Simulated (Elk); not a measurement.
## Optical spectrum of TePb, level by level

Settings are changed, step by step, from a base run on TePb.

Main program and level: Elk 11.2.3 (patched build); DFT, PBE, all-electron APW+lo, Dirac cores, scalar-relativistic bands, independent-particle optical response without local fields.

## (1) The structure

The structure is cubic, space group Fm-3m (No. 225). The conventional cell has a = 6.462 Å, b = 6.462 Å, c = 6.462 Å, α = 90.00°, β = 90.00°, γ = 90.00°. Nearest to Pb lie 6 Te at 3.23 Å. Te has 6 Pb at 3.23 Å nearest. Farther neighbours and most contacts between anions are not listed.

## (2) Ground state

First the ground state: is it a metal or has it a gap?

This step: DFT, PBE, all-electron APW+lo, Dirac cores, scalar-relativistic bands, ground state (Elk 11.2.3 (patched build)).

The input, elk.in:

```
tasks
  0
  120

xctype
  20

nempty
  14

lorbcnd
  .true.

rgkmax
  7.0

swidth
  0.0018375

maxscl
  100

epsengy
  1e-05

sppath
  './'

avec
  0.000000000000 6.105705108666 6.105705108666
  6.105705108666 0.000000000000 6.105705108666
  6.105705108666 6.105705108666 0.000000000000

atoms
  2
  'Pb.in'
  1
  0.000000000000 0.000000000000 0.000000000000   0.000 0.000 0.000
  'Te.in'
  1
  0.500000000000 0.500000000000 0.500000000000   0.000 0.000 0.000

ngridk
  9 9 9
```

Launch:

```bash
$ OMP_NUM_THREADS=4 elk
```

Numbers of over 12 decimals in the logs are rounded to 6 here.

The program printed:

```text
┌─────────────────────────┐
│ Elk code version 11.2.3 │
└─────────────────────────┘

All units are atomic (Hartree, Bohr, etc.)

┌─────────────────────────────────────────────────┐
│ Ground-state run starting from atomic densities │
└─────────────────────────────────────────────────┘

Lattice vectors :
   0.000000000       6.105705109       6.105705109
   6.105705109       0.000000000       6.105705109
   6.105705109       6.105705109       0.000000000

Reciprocal lattice vectors :
 -0.5145339642      0.5145339642      0.5145339642
[...]
species : 1 (Pb)
   atom 1                    :    80.21396606     (  0.1173128333E-02)
  species : 2 (Te)
   atom 1                    :    49.96597886     (  0.4007270809E-03)
 total in muffin-tins        :    130.1799449
 total calculated charge     :    133.9984220
 total charge                :    134.0000000
 error                       :   0.1578010768E-02

┌──────────────────────────────┐
│ Self-consistent loop stopped │
└──────────────────────────────┘

Warning : core states of species 1 leak from the muffin-tin :   0.1173128333E-02

Warning : core states of species 2 leak from the muffin-tin :   0.4007270809E-03

Wrote STATE.OUT
[key lines of the parts left out:]
total energy                :     -27725.588118014
```

Wall time 12 s (4 threads of Arm Neoverse V1, shared host); peak memory 0.1 GiB.

Numbers from this step:

* total energy: -27726 Ha
* Fermi energy: 5.262 eV
* DOS at the Fermi level: 1.18e-4 states/eV/cell
* gap on the k-mesh: 0.9017 eV
* direct gap on the mesh: 0.9017 eV

There is a gap, 0.90 eV on this mesh (points off the mesh can give less), so no carriers' term is needed.

## (3) Independent particles

With the density converged, the vertical transitions are summed over the zone.

This step: DFT, PBE, all-electron APW+lo, Dirac cores, scalar-relativistic bands, independent-particle optical response without local fields (Elk 11.2.3 (patched build)).

Edit elk.in of step 2 so:

```diff
@@ -1,4 +1,6 @@
 tasks
-  0
-  120
+  121
+
+optcomp
+  1 1
 
@@ -17,9 +19,7 @@
 swidth
-  0.0018375
+  0.0073499
 
-maxscl
-  100
-
-epsengy
-  1e-05
+wplot
+  400 100 0
+  0.0 0.80849
```

Launch:

```bash
$ OMP_NUM_THREADS=4 elk
```

The program printed:

```text
┌─────────────────────────────────┐
│ Elk code version 11.2.3 started │
└─────────────────────────────────┘

Info(readinput): the functional depends on the density's gradient
 muffin-tin radial points multiplied by    2.00000
 (not where nrmtscf is given)

┌────────────────────┐
│ Current task : 121 │
└────────────────────┘

Info(dielectric):
 dielectric tensor written to EPSILON_ij.OUT
 optical conductivity written to SIGMA_ij.OUT
 for components
  i = 1, j = 1

┌──────────────────┐
│ Elk code stopped │
└──────────────────┘
```

Run time: 1.7 s. Hardware: 4 threads; peak memory 0.04 GiB.

Read-outs, printed or worked out from the files:

* electronic dielectric constant ε∞, mean over x, y and z (by symmetry where fewer were run): 28.57
* centre of weight of the strongest loss peak in the window: 14.91 eV

The Im ε, E ∥ x has structure finer than the step of the table below, so its rows give means over 1 eV, whole bins alone (the curve runs from 0 to 21.9 eV). Peaks (eV: height): 1.9: 61.8.

Sum at mesh points, not converged in k; values under the direct gap are tails of Lorentzian lines. Table of Im ε, E ∥ x by photon energy; means over each step:

```tsv
photon energy (eV)	Im ε, E ∥ x
1	9.73
2	46.8
3	15.0
4	5.03
5	2.72
6	4.02
7	4.36
8	2.35
9	1.85
10	1.55
11	1.03
12	0.764
13	0.580
14	0.434
15	0.371
16	0.293
17	0.228
18	0.451
19	0.431
20	0.360
21	0.364
```

## (4) RPA with local fields

Local fields let the induced charge screen the field inside the cell, which as a rule lowers ε, most along directions where the density is uneven.

This step: DFT, PBE, all-electron APW+lo, Dirac cores, scalar-relativistic bands, RPA, optical limit (Elk 11.2.3 (patched build)).

Edit elk.in of step 3 so:

```diff
@@ -1,3 +1,9 @@
 tasks
-  121
+  320
+
+fxctype
+  1
+
+gmaxrf
+  2.2
```

Launch:

```bash
$ OMP_NUM_THREADS=4 elk
```

The program printed:

```text
┌─────────────────────────────────┐
│ Elk code version 11.2.3 started │
└─────────────────────────────────┘

Info(readinput): the functional depends on the density's gradient
 muffin-tin radial points multiplied by    2.00000
 (not where nrmtscf is given)

┌────────────────────┐
│ Current task : 320 │
└────────────────────┘

Info(tddftlr):
 Dielectric tensor written to EPSILON_TDDFT_ij.OUT
 Inverse written to EPSINV_TDDFT_ij.OUT
 Macroscopic part written to EPSM_TDDFT_ij.OUT
 for components
  i = 1, j = 1

 Faraday angle parameters Δδ and Δβ written to FARADAY.OUT
 MOKE Kerr angle written to KERR_TDDFT.OUT
 Magnetic linear dichroism (MLD) spectrum written to MLD.OUT

 Note that the q-vector is zero and therefore the head of the
 tensor is a 3 × 3 matrix and the wings are 3 × ngrf matrices

┌──────────────────┐
│ Elk code stopped │
└──────────────────┘
```

Wall time 4.9 min (4 threads); peak memory 0.08 GiB.

Read-outs, printed or worked out from the files:

```
electronic dielectric constant ε∞, mean over x, y and z (by symmetry where fewer were run) : 26.37
centre of weight of the strongest loss peak in the window                                  : 14.01 eV
```

The runs together. Table of Im ε by photon energy; read off at these points:

```tsv
photon energy (eV)	base run	RPA with local fields
0.00	0	-
0.50	1.72	1.56
1.00	6.56	5.92
1.50	26.9	23.8
1.93	61.7	55.6
2.00	58.8	53.9
2.50	32.0	32.4
3.00	12.4	12.6
3.50	7.93	7.92
4.00	4.38	4.40
4.50	3.29	3.24
5.00	2.42	2.20
5.50	3.04	2.35
6.00	4.12	2.94
6.50	4.19	3.02
7.00	4.81	3.55
7.50	3.29	3.01
8.00	2.38	2.09
8.50	1.91	1.58
9.00	1.92	1.52
9.50	1.56	1.11
10.00	1.61	1.29
10.50	1.15	1.04
11.00	1.05	1.04
11.50	0.817	0.742
12.00	0.796	0.693
12.50	0.621	0.595
13.00	0.531	0.500
13.50	0.545	0.532
14.00	0.406	0.370
14.50	0.377	0.343
15.00	0.384	0.331
15.50	0.341	0.303
16.00	0.304	0.332
16.50	0.240	0.323
17.00	0.214	0.283
17.50	0.261	0.341
18.00	0.494	0.445
18.50	0.544	0.504
19.00	0.402	0.375
19.50	0.408	0.401
20.00	0.311	0.300
20.50	0.420	0.378
21.00	0.355	0.395
21.50	0.316	0.323
```

ε∞ goes from 28.6 to 26.4 and the centre of weight of the strongest loss peak goes from 14.9 to 14.0 eV, at 22 times the base run's time with the bands' step included (this step alone took 4.9 min, against 1.7 s).

## (5) ALDA kernel

The adiabatic LDA kernel adds short-range exchange and correlation to the response; in crystals it binds no excitons.

This step: DFT, PBE, all-electron APW+lo, Dirac cores, scalar-relativistic bands, linear-response TDDFT with the ALDA kernel, optical limit (Elk 11.2.3 (patched build)).

Edit elk.in of step 4 so:

```diff
@@ -4,3 +4,3 @@
 fxctype
-  1
+  3
```

Launch:

```bash
$ OMP_NUM_THREADS=4 elk
```

The program printed:

```text
┌─────────────────────────────────┐
│ Elk code version 11.2.3 started │
└─────────────────────────────────┘

Info(readinput): the functional depends on the density's gradient
 muffin-tin radial points multiplied by    2.00000
 (not where nrmtscf is given)

┌────────────────────┐
│ Current task : 320 │
└────────────────────┘

Info(tddftlr):
 Dielectric tensor written to EPSILON_TDDFT_ij.OUT
 Inverse written to EPSINV_TDDFT_ij.OUT
 Macroscopic part written to EPSM_TDDFT_ij.OUT
 for components
  i = 1, j = 1

 Faraday angle parameters Δδ and Δβ written to FARADAY.OUT
 MOKE Kerr angle written to KERR_TDDFT.OUT
 Magnetic linear dichroism (MLD) spectrum written to MLD.OUT

 Note that the q-vector is zero and therefore the head of the
 tensor is a 3 × 3 matrix and the wings are 3 × ngrf matrices

┌──────────────────┐
│ Elk code stopped │
└──────────────────┘
```

Run time: 4.9 min. Hardware: 4 threads; peak memory 0.08 GiB.

Numbers from this step:

```
electronic dielectric constant ε∞, mean over x, y and z (by symmetry where fewer were run) : 27.50
centre of weight of the strongest loss peak in the window                                  : 14.09 eV
```

The Im ε has structure finer than the step of the table below, so its rows give means over 1 eV, whole bins alone (the curve runs from 0.0550 to 21.9 eV). Peaks (eV: height): RPA with local fields 1.9: 55.6; ALDA kernel 1.9: 59.5.

The runs together. Im ε against photon energy; means over each step:

```tsv
photon energy (eV)	RPA with local fields	ALDA kernel
1	8.73	9.36
2	42.9	45.2
3	15.3	14.9
4	5.05	4.88
5	2.44	2.48
6	2.94	3.24
7	3.34	3.61
8	2.09	2.11
9	1.47	1.50
10	1.19	1.24
11	0.944	0.944
12	0.695	0.694
13	0.525	0.525
14	0.410	0.402
15	0.319	0.325
16	0.323	0.339
17	0.307	0.310
18	0.439	0.429
19	0.412	0.395
20	0.342	0.330
21	0.371	0.356
```

Against “RPA with local fields”: ε∞ goes from 26.4 to 27.5 and the centre of weight of the strongest loss peak goes from 14.0 to 14.1 eV, at about the same cost with the bands' step included (this step alone took 4.9 min, against 4.9 min).

## (6) The ladder

Times include the step that made the bands; memory is that of the last step alone.

Times are for 4 threads of Arm Neoverse V1, shared host. The runs compared:

```tsv
no.	run	electronic dielectric constant ε∞, mean over x, y and z (by symmetry where fewer were run)	centre of weight of the strongest loss peak in the window (eV)	time	memory (GiB)
1	independent particles	28.57	14.91	14 s	0.04
2	RPA with local fields	26.37	14.01	5.1 min	0.08
3	ALDA kernel	27.50	14.09	5.1 min	0.08
```

## (7) Outcome

| Property | Result |
| --- | --- |
| electronic dielectric constant ε∞, mean over x, y and z (by symmetry where fewer were run) (independent particles) | 28.6 |
| centre of weight of the strongest loss peak in the window, first axis | 14.9 eV |

In words: ε∞ moves most in “RPA with local fields” (-8 %) and “ALDA kernel, local fields included” (-4 %). On the mesh the gap is 0.90 eV and the least direct gap 0.90 eV. Across the runs of step 6 the electronic dielectric constant ε∞, mean over x, y and z (by symmetry where fewer were run) runs from 26.4 (RPA with local fields) to 28.6 (independent particles), while the wall time spans a factor of 22. In the base spectrum excitons and phonon-assisted transitions are missing, and so are local fields; PBE gaps are as a rule too small, which pulls the onset down and ε∞ up, while the missing spin-orbit coupling works the other way with such heavy atoms. Spin-orbit coupling is left out although heavy atoms are present. In the base run the sum runs over mesh points 0.19 Å⁻¹ apart with no interpolation, so peaks are partly noise of the mesh; over so small a direct gap single mesh points weigh heavily, so ε∞, n and their changes from run to run can be far off.

[Machine, clock and banner lines and Python warnings are left out of the logs.]

[Logs are printed without paths, hosts, clocks, repeated set-up lines and the standing remarks that a program may print on its own settings, such as how far it seeks lower states.]

[Hosts, paths, dates, database ids (printed as entryN), source tags and the programs' standing remarks are cut or masked in the printed files.]
